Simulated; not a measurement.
## How CdI2 absorbs and reflects light

Aim: the dielectric function of CdI2, and the optical constants that follow from it. The cell comes from an older database entry, whose edges can differ from later determinations, mostly by under a per cent.

Method: DFT, PBE, plane-wave PAW, default files, scalar-relativistic, independent-particle optical response without local fields.

### 1. The structure

It takes space group P-3m1 (No. 164, trigonal). Conventional cell: a = 4.244 Å, b = 4.244 Å, c = 6.859 Å, α = 90.00°, β = 90.00°, γ = 120.00°. I has 3 Cd at 2.99 Å nearest. Nearest to Cd lie 6 I at 2.99 Å. Farther neighbours and most contacts between anions are not listed.

### 2. Ground state and bands

First the ground state: is it a metal or has it a gap?

This step: DFT, PBE, plane-wave PAW, default files, scalar-relativistic, ground state.

Contents of input.yaml:

```yaml
crystal:
  lattice:
    - [4.244, 0.0, 0.0]
    - [-2.122, 3.6754118137, 0.0]
    - [0.0, 0.0, 6.859]
  atoms:
    - { symbol: I, position: [0.6666666667, 0.3333333333, 0.7508] }
    - { symbol: I, position: [0.3333333333, 0.6666666667, 0.2492] }
    - { symbol: Cd, position: [0.0, 0.0, 0.0] }
kpoints:
  mp_grid: { grid: [6, 6, 4] }
  band_path:
    path:
      - [[0.0, 0.0, 0.0], [0.5, 0.0, 0.0], [0.33333333, 0.33333333, 0.0], [0.0, 0.0, 0.0], [0.0, 0.0, 0.5], [0.5, 0.0, 0.5], [0.33333333, 0.33333333, 0.5], [0.0, 0.0, 0.5]]
      - [[0.5, 0.0, 0.5], [0.5, 0.0, 0.0]]
      - [[0.33333333, 0.33333333, 0.0], [0.33333333, 0.33333333, 0.5]]
    npoints: 6
scf:
  occupations: { method: fermi_dirac, width: 0.05 }
  n_extra_bands: 7
hamiltonian:
  xc: pbe
  pseudopotentials: { kind: paw }
output:
  forces: true
  stress: true
  populations: true
  write_bands: true
  write_density: true
  write_potential: true
  elf: true
  volumetric_format: npy
```

Launch:

```bash
> dft run input.yaml --threads 4 --pin off --max-ram 8192MiB --backend cpu --events-out ev --progress --plain --runs-dir out
```

Numbers of over 12 decimals in the logs are rounded to 6 here.

The program printed:

```text
scf.n_extra_bands = 7 over 27 filled bands (N_el = 54.0): the run solves 34 bands
Engine: dft, aarch64-unknown-linux-gnu
Pseudopotentials: kind: paw
Pseudopotential: I, paw, valence charge 17, recommended cutoff 420 eV (normal), I.paw
Pseudopotential: Cd, paw, valence charge 20, recommended cutoff 420 eV (normal), Cd.paw
Functional definition: PBE
  parameter kappa = 0.804
  parameter beta = 0.066725
  exchange = pbe_x(kappa = kappa, mu = beta*pi^2/3)
  correlation = pbe_c(beta = beta)
Crystal: 3 atoms, lattice volume = 106.990 Å³
Basis set: ecut = 420 eV, 2081 PW (Γ), exchange–correlation on 60×60×96 points (8 copies of the dense FFT grid, shifted against one another)
Bands: 34, of which v1, the nominal top of the filled ones, is band 27 counted from 1 (26 counted from 0)
Symmetry: 12 space group operations
Space group: P-3m1 (ITA 164), of the structure as read, at distance tolerance 4.7e-5 Å
k-points: 24 of 144
Non-local potential: I, projectors of the file, l = 0: 2, l = 1: 2, l = 2: 2, l = 3: 2
Non-local potential: Cd, projectors of the file, l = 0: 3, l = 1: 2, l = 2: 2, l = 3: 1
PAW form: soft (Blöchl's): semilocal exchange-correlation on the pseudo side does not see the compensation charge
PAW one-centre angular grid: I, 590 points (default); XC on 64 Gauss nodes
PAW one-centre angular grid: Cd, 590 points (default); XC on 64 Gauss nodes
Initial density: superposition of atomic densities (neutral atoms: chi_scale 0, normalization atom), corrected by the library's trained network
Initial wavefunctions: pseudopotential atomic-orbital guess
Functional: x = pbe(κ = 0.804, μ = 0.219515), c = pbe(β = 0.066725)
SCF iter   1: F=—  HF=-23281.987749 eV  |F-HF|=—  |Δ(HF+E_count)|=         —  Δρ=5.93e-4  dr2=3.65e-4  ethr=1.77e-3  ⟨swp⟩=7.8  Hψ=3874  notcnv=0  defer=15
preconditioner: auto → Resta (q_TF=auto, 2.434 Å⁻¹)  ε∞=3.3  [insulator: Δε(μ)=2.397 eV  Ē_g=12.039 eV  σ=0.050 eV  W_gap=1.00  n_scr=22 (ndim 8)  ℏωp=18.3 eV  f_vac=0.132  D(μ)=0.00/eV (n_scr^D=0)  ε∞_Penn≈3.3]
SCF iter   2: F=—  HF=-23281.987985 eV  |F-HF|=—  |Δ(HF+E_count)|=   2.35e-4  Δρ=3.94e-4  dr2=3.70e-4  ethr=6.76e-7  ⟨swp⟩=3.0  Hψ=1846  notcnv=0  defer=29
SCF iter   3: F=—  HF=-23281.988043 eV  |F-HF|=—  |Δ(HF+E_count)|=   5.83e-5  Δρ=1.70e-4  dr2=2.60e-5  ethr=6.76e-7  ⟨swp⟩=2.0  Hψ=912  notcnv=0  defer=29
SCF iter   4: F=—  HF=-23281.988063 eV  |F-HF|=—  |Δ(HF+E_count)|=   2.00e-5  Δρ=5.81e-5  dr2=5.07e-6  ethr=4.81e-8  ⟨swp⟩=2.0  Hψ=1317  notcnv=0  defer=29
SCF iter   5: F=—  HF=-23281.988072 eV  |F-HF|=—  |Δ(HF+E_count)|=   9.23e-6  Δρ=2.15e-5  dr2=1.23e-6  ethr=9.40e-9  ⟨swp⟩=3.0  Hψ=1584  notcnv=0  defer=29
SCF iter   6: F=—  HF=-23281.988073 eV  |F-HF|=—  |Δ(HF+E_count)|=   9.81e-7  Δρ=1.30e-5  dr2=2.74e-7  ethr=2.28e-9  ⟨swp⟩=2.4  Hψ=1068  notcnv=0  defer=29
SCF iter   7: F=-23281.988073 eV  HF=-23281.988073 eV  |F-HF|=4.96e-8  |Δ(HF+E_count)|=   6.83e-8  Δρ=5.14e-6  dr2=8.11e-8  ethr=1.85e-10  ⟨swp⟩=15.1  Hψ=5750  notcnv=0
SCF 1 converged in 7 iterations: F = -23281.988073 eV  dr2 = 8.11e-8
  greatest PAW one-centre occupation: 1.000 electrons in one spin orbital (limit 2), on the Cd atom at site 2 (counted from 0), in its partial waves of l = 0
NSCF: frozen V_eff on 57 k-points
SCF converged after 7 iterations
Free energy (F): -23281.988073 eV
Harris-Foulkes:  -23281.988073 eV  (|F-HF|=4.96e-8)
Internal energy: -23281.988073 eV  (E = F + TS)
E sigma→0 (E₀):  -23281.988073 eV
Fermi energy:    7.461982 eV
--- Per-component energies (eV) ---
  E_band       = -1256.916533
  E_kinetic    = 882.395907
  E_local      = -8376.977731  (includes V_loc(G=0)·N_el)
  E_nonlocal   = -147.312682
  E_hartree    = 4118.673371
  E_xc         = -432.299072
  E_vxc        = -478.048349  (∫ρ·V_xc dr)
  E_paw        = -13716.484269  (= ΣΔE_a)
  E_vpaw       = -1374.325946  (= ΣTr[D̂ρ^β])
  E_aug_tail   = 0.000027  (compensation charges beyond the density's cutoff)
  E_ewald      = -5609.983623
  E_smearing   = -0.000000  (= −TS)
  E_closure    = 0.000000  (closes the sum)
  Σ components = -23281.988073   (vs F -23281.988073, Δ=0.00e0)
--- Forces (eV/Å), atoms counted from 1 ---
  atom   1  I     -0.00000000    -0.00000000    -0.12196953
  atom   2  I      0.00000000     0.00000000     0.12196953
  atom   3  Cd     0.00000000    -0.00000000     0.00000000
  max |Σ_I F_I| component: 2.31e-18 eV/Å
--- Stress (GPa, compression-positive) ---
        1.860298       0.000000       0.000000
       -0.000000       1.860298       0.000000
        0.000000       0.000000       1.871356
  P = ⅓ Tr σ = 1.8640 GPa (18.640 kbar)
--- Band table (eV; the first three rows and the last of 24) ---
  k-point 0: bands = [... 23 lower, 5.9266, 6.0820, 6.0820, 6.1020, 8.7331, 10.7001, 12.5852, 12.5852, ... 3 higher]
  k-point 1: bands = [... 23 lower, 5.8503, 5.8503, 6.1699, 6.1699, 9.3352, 10.7361, 12.4776, 12.4776, ... 3 higher]
  k-point 2: bands = [... 23 lower, 5.8032, 5.8032, 6.2287, 6.2287, 9.8593, 10.7469, 12.3793, 12.3793, ... 3 higher]
  k-point 23: bands = [... 23 lower, 3.5779, 3.9497, 5.9733, 5.9733, 9.7180, 11.7865, 11.7865, 13.3421, ... 3 higher]
--- Löwdin populations: 3 sites ---
  site symbol       q [e]
     0      I     17.4695
     1      I     17.4695
     2     Cd     18.8196
  spilling = 0.004472 (of n_electrons = 54.000000)
```

Elapsed: 5.6 s, on 4 threads of Arm Neoverse V1, shared host; peak memory 0.44 GiB; 15 s of CPU time.

Numbers from this step:

| Quantity | Value |
| --- | --- |
| free energy | -23281.9881 eV |
| Fermi energy | 7.462 eV |
| gap by band count | 2.400 eV |
| electrons | 54 |
| symmetry operations | 12 |
| pressure | 1.864 GPa |
| gap on the k-mesh | 2.400 eV |
| volume | 107.0 Å³ |
| gap on the path | 2.398 eV |
| least direct gap on the path | 2.631 eV |

There is a gap, 2.40 eV on the path, so no carriers' term is needed. The cell is left with a pressure of 1.9 GPa and forces up to 0.12 eV/Å, as it stands unrelaxed at this level.

Electronic bands along the path, in eV, zero at the Fermi level; v1 is the highest filled band, c1 the lowest empty one:

```
    point     v4     v3     v2     v1    c1    c2    c3    c4
        Γ  -1.53  -1.38  -1.38  -1.36  1.27  3.24  5.12  5.12
  halfway  -2.66  -2.28  -1.41  -1.27  2.12  3.90  5.13  5.52
        M  -3.21  -2.75  -1.93  -1.35  1.45  3.79  4.73  5.30
  halfway  -3.12  -3.08  -2.01  -1.98  1.57  4.78  5.07  5.64
        K  -3.40  -3.16  -2.31  -2.31  1.48  5.82  5.82  6.21
  halfway  -3.22  -1.96  -1.95  -1.37  2.16  4.55  5.04  5.49
        Γ  -1.53  -1.38  -1.38  -1.36  1.27  3.24  5.12  5.12
  halfway  -1.61  -1.61  -1.29  -1.29  1.87  3.27  5.02  5.02
        A  -1.66  -1.66  -1.23  -1.23  2.40  3.29  4.92  4.92
  halfway  -2.35  -2.12  -2.10  -1.48  1.90  4.26  5.28  5.76
        L  -2.55  -2.44  -1.72  -1.67  1.17  3.72  4.62  5.42
  halfway  -3.28  -2.90  -1.63  -1.51  1.76  4.10  4.92  5.30
        H  -3.88  -3.51  -1.49  -1.49  2.26  4.33  4.33  5.88
  halfway  -2.70  -2.42  -1.81  -1.69  2.08  4.56  5.31  5.38
        A  -1.66  -1.66  -1.23  -1.23  2.40  3.29  4.92  4.92
jump to L  -2.55  -2.44  -1.72  -1.67  1.17  3.72  4.62  5.42
  halfway  -2.88  -2.66  -1.72  -1.50  1.23  3.80  5.15  5.35
        M  -3.21  -2.75  -1.93  -1.35  1.45  3.79  4.73  5.30
jump to K  -3.40  -3.16  -2.31  -2.31  1.48  5.82  5.82  6.21
  halfway  -3.69  -3.33  -1.86  -1.86  1.84  4.95  4.95  6.15
        H  -3.88  -3.51  -1.49  -1.49  2.26  4.33  4.33  5.88
```

Electrostatic potential energy in the ac plane at fractional y = 0.000, with atoms of Cd within 0.2 Å of it. With pseudopotentials it is smooth inside the atoms' cores, unlike the true potential.

Values in eV, 22 rows by 14 columns, each cell a mean:
```
-19 -19 -15  -4   6   9  10  11  10   8   3  -8 -17 -19
-18 -16 -10   1   7   9  10  10  10   9   6  -3 -13 -17
 -9  -6   1   6   8   9   9   9   9   9   8   5  -2  -8
  4   5   7   8   9   8   7   7   7   8   9   8   6   4
  9   9   9  10   9   7   5   5   6   8   9  10   9   9
 11  11  11  10   9   7   5   4   6   8  10  11  11  11
 11  11  11  11  10   8   7   6   7   9  10  11  11  11
 12  12  12  11  11  10   9   9   9  10  11  11  12  12
 12  12  12  12  11  11  10  10  11  11  12  12  12  12
 12  12  12  12  12  12  11  11  11  12  12  12  12  12
 12  12  12  12  12  12  12  12  12  12  12  12  12  12
 12  12  12  12  12  12  12  12  12  12  12  12  12  12
 12  12  12  12  12  11  11  11  11  11  12  12  12  12
 12  12  12  11  11  10  10   9  10  10  11  12  12  12
 12  12  11  11  10   9   8   7   8   9  10  11  12  12
 11  11  11  10   9   7   6   5   6   8  10  11  11  11
 10  10  10  10   9   7   5   4   6   8   9  10  10  10
  6   7   8   9   9   8   7   6   7   8   9   9   8   7
 -4  -1   4   7   9   9   8   8   8   9   8   6   2  -2
-16 -14  -6   3   8   9  10  10  10   9   7   0 -10 -15
-19 -19 -14  -2   6   9  10  10  10   8   4  -7 -16 -19
-19 -19 -16  -5   5   9  10  11  10   8   3 -10 -18 -19
```
Atoms in or near the plane, at fractional coordinates: Cd at (0.00, 0.00).

Valence density in the ac plane at fractional y = 0.000, with atoms of Cd within 0.2 Å of it. It is the smooth field of the valence electrons, not physical close to the nuclei.

Values in e/Å³, 22 rows by 14 columns, each cell a mean:
```
18 12  3  1  0  0  0  0  0  0  0  1  6 14
 7  5  1  0  0  0  0  0  0  0  0  1  2  6
 1  1  0  0  0  0  0  0  0  0  0  0  1  1
 0  0  0  0  0  0  0  0  0  0  0  0  0  0
 0  0  0  0  0  0  0  0  0  0  0  0  0  0
 0  0  0  0  0  0  0  0  0  0  0  0  0  0
 0  0  0  0  0  0  0  0  0  0  0  0  0  0
 0  0  0  0  0  0  0  0  0  0  0  0  0  0
 0  0  0  0  0  0  0  0  0  0  0  0  0  0
 0  0  0  0  0  0  0  0  0  0  0  0  0  0
 0  0  0  0  0  0  0  0  0  0  0  0  0  0
 0  0  0  0  0  0  0  0  0  0  0  0  0  0
 0  0  0  0  0  0  0  0  0  0  0  0  0  0
 0  0  0  0  0  0  0  0  0  0  0  0  0  0
 0  0  0  0  0  0  0  0  0  0  0  0  0  0
 0  0  0  0  0  0  0  0  0  0  0  0  0  0
 0  0  0  0  0  0  0  0  0  0  0  0  0  0
 0  0  0  0  0  0  0  0  0  0  0  0  0  0
 1  1  0  0  0  0  0  0  0  0  0  0  0  1
 4  3  1  0  0  0  0  0  0  0  0  0  1  3
14  9  3  1  0  0  0  0  0  0  0  1  5 11
24 15  4  1  0  0  0  0  0  0  0  1  8 19
```
Atoms in or near the plane, at fractional coordinates: Cd at (0.00, 0.00).

[end of part 1 of 2]

[Logs are printed without paths, hosts, clocks, repeated set-up lines and the standing remarks that a program may print on its own settings, such as how far it seeks lower states.]

[Hosts, paths, dates, database ids (printed as entryN), source tags and the programs' standing remarks are cut or masked in the printed files.]
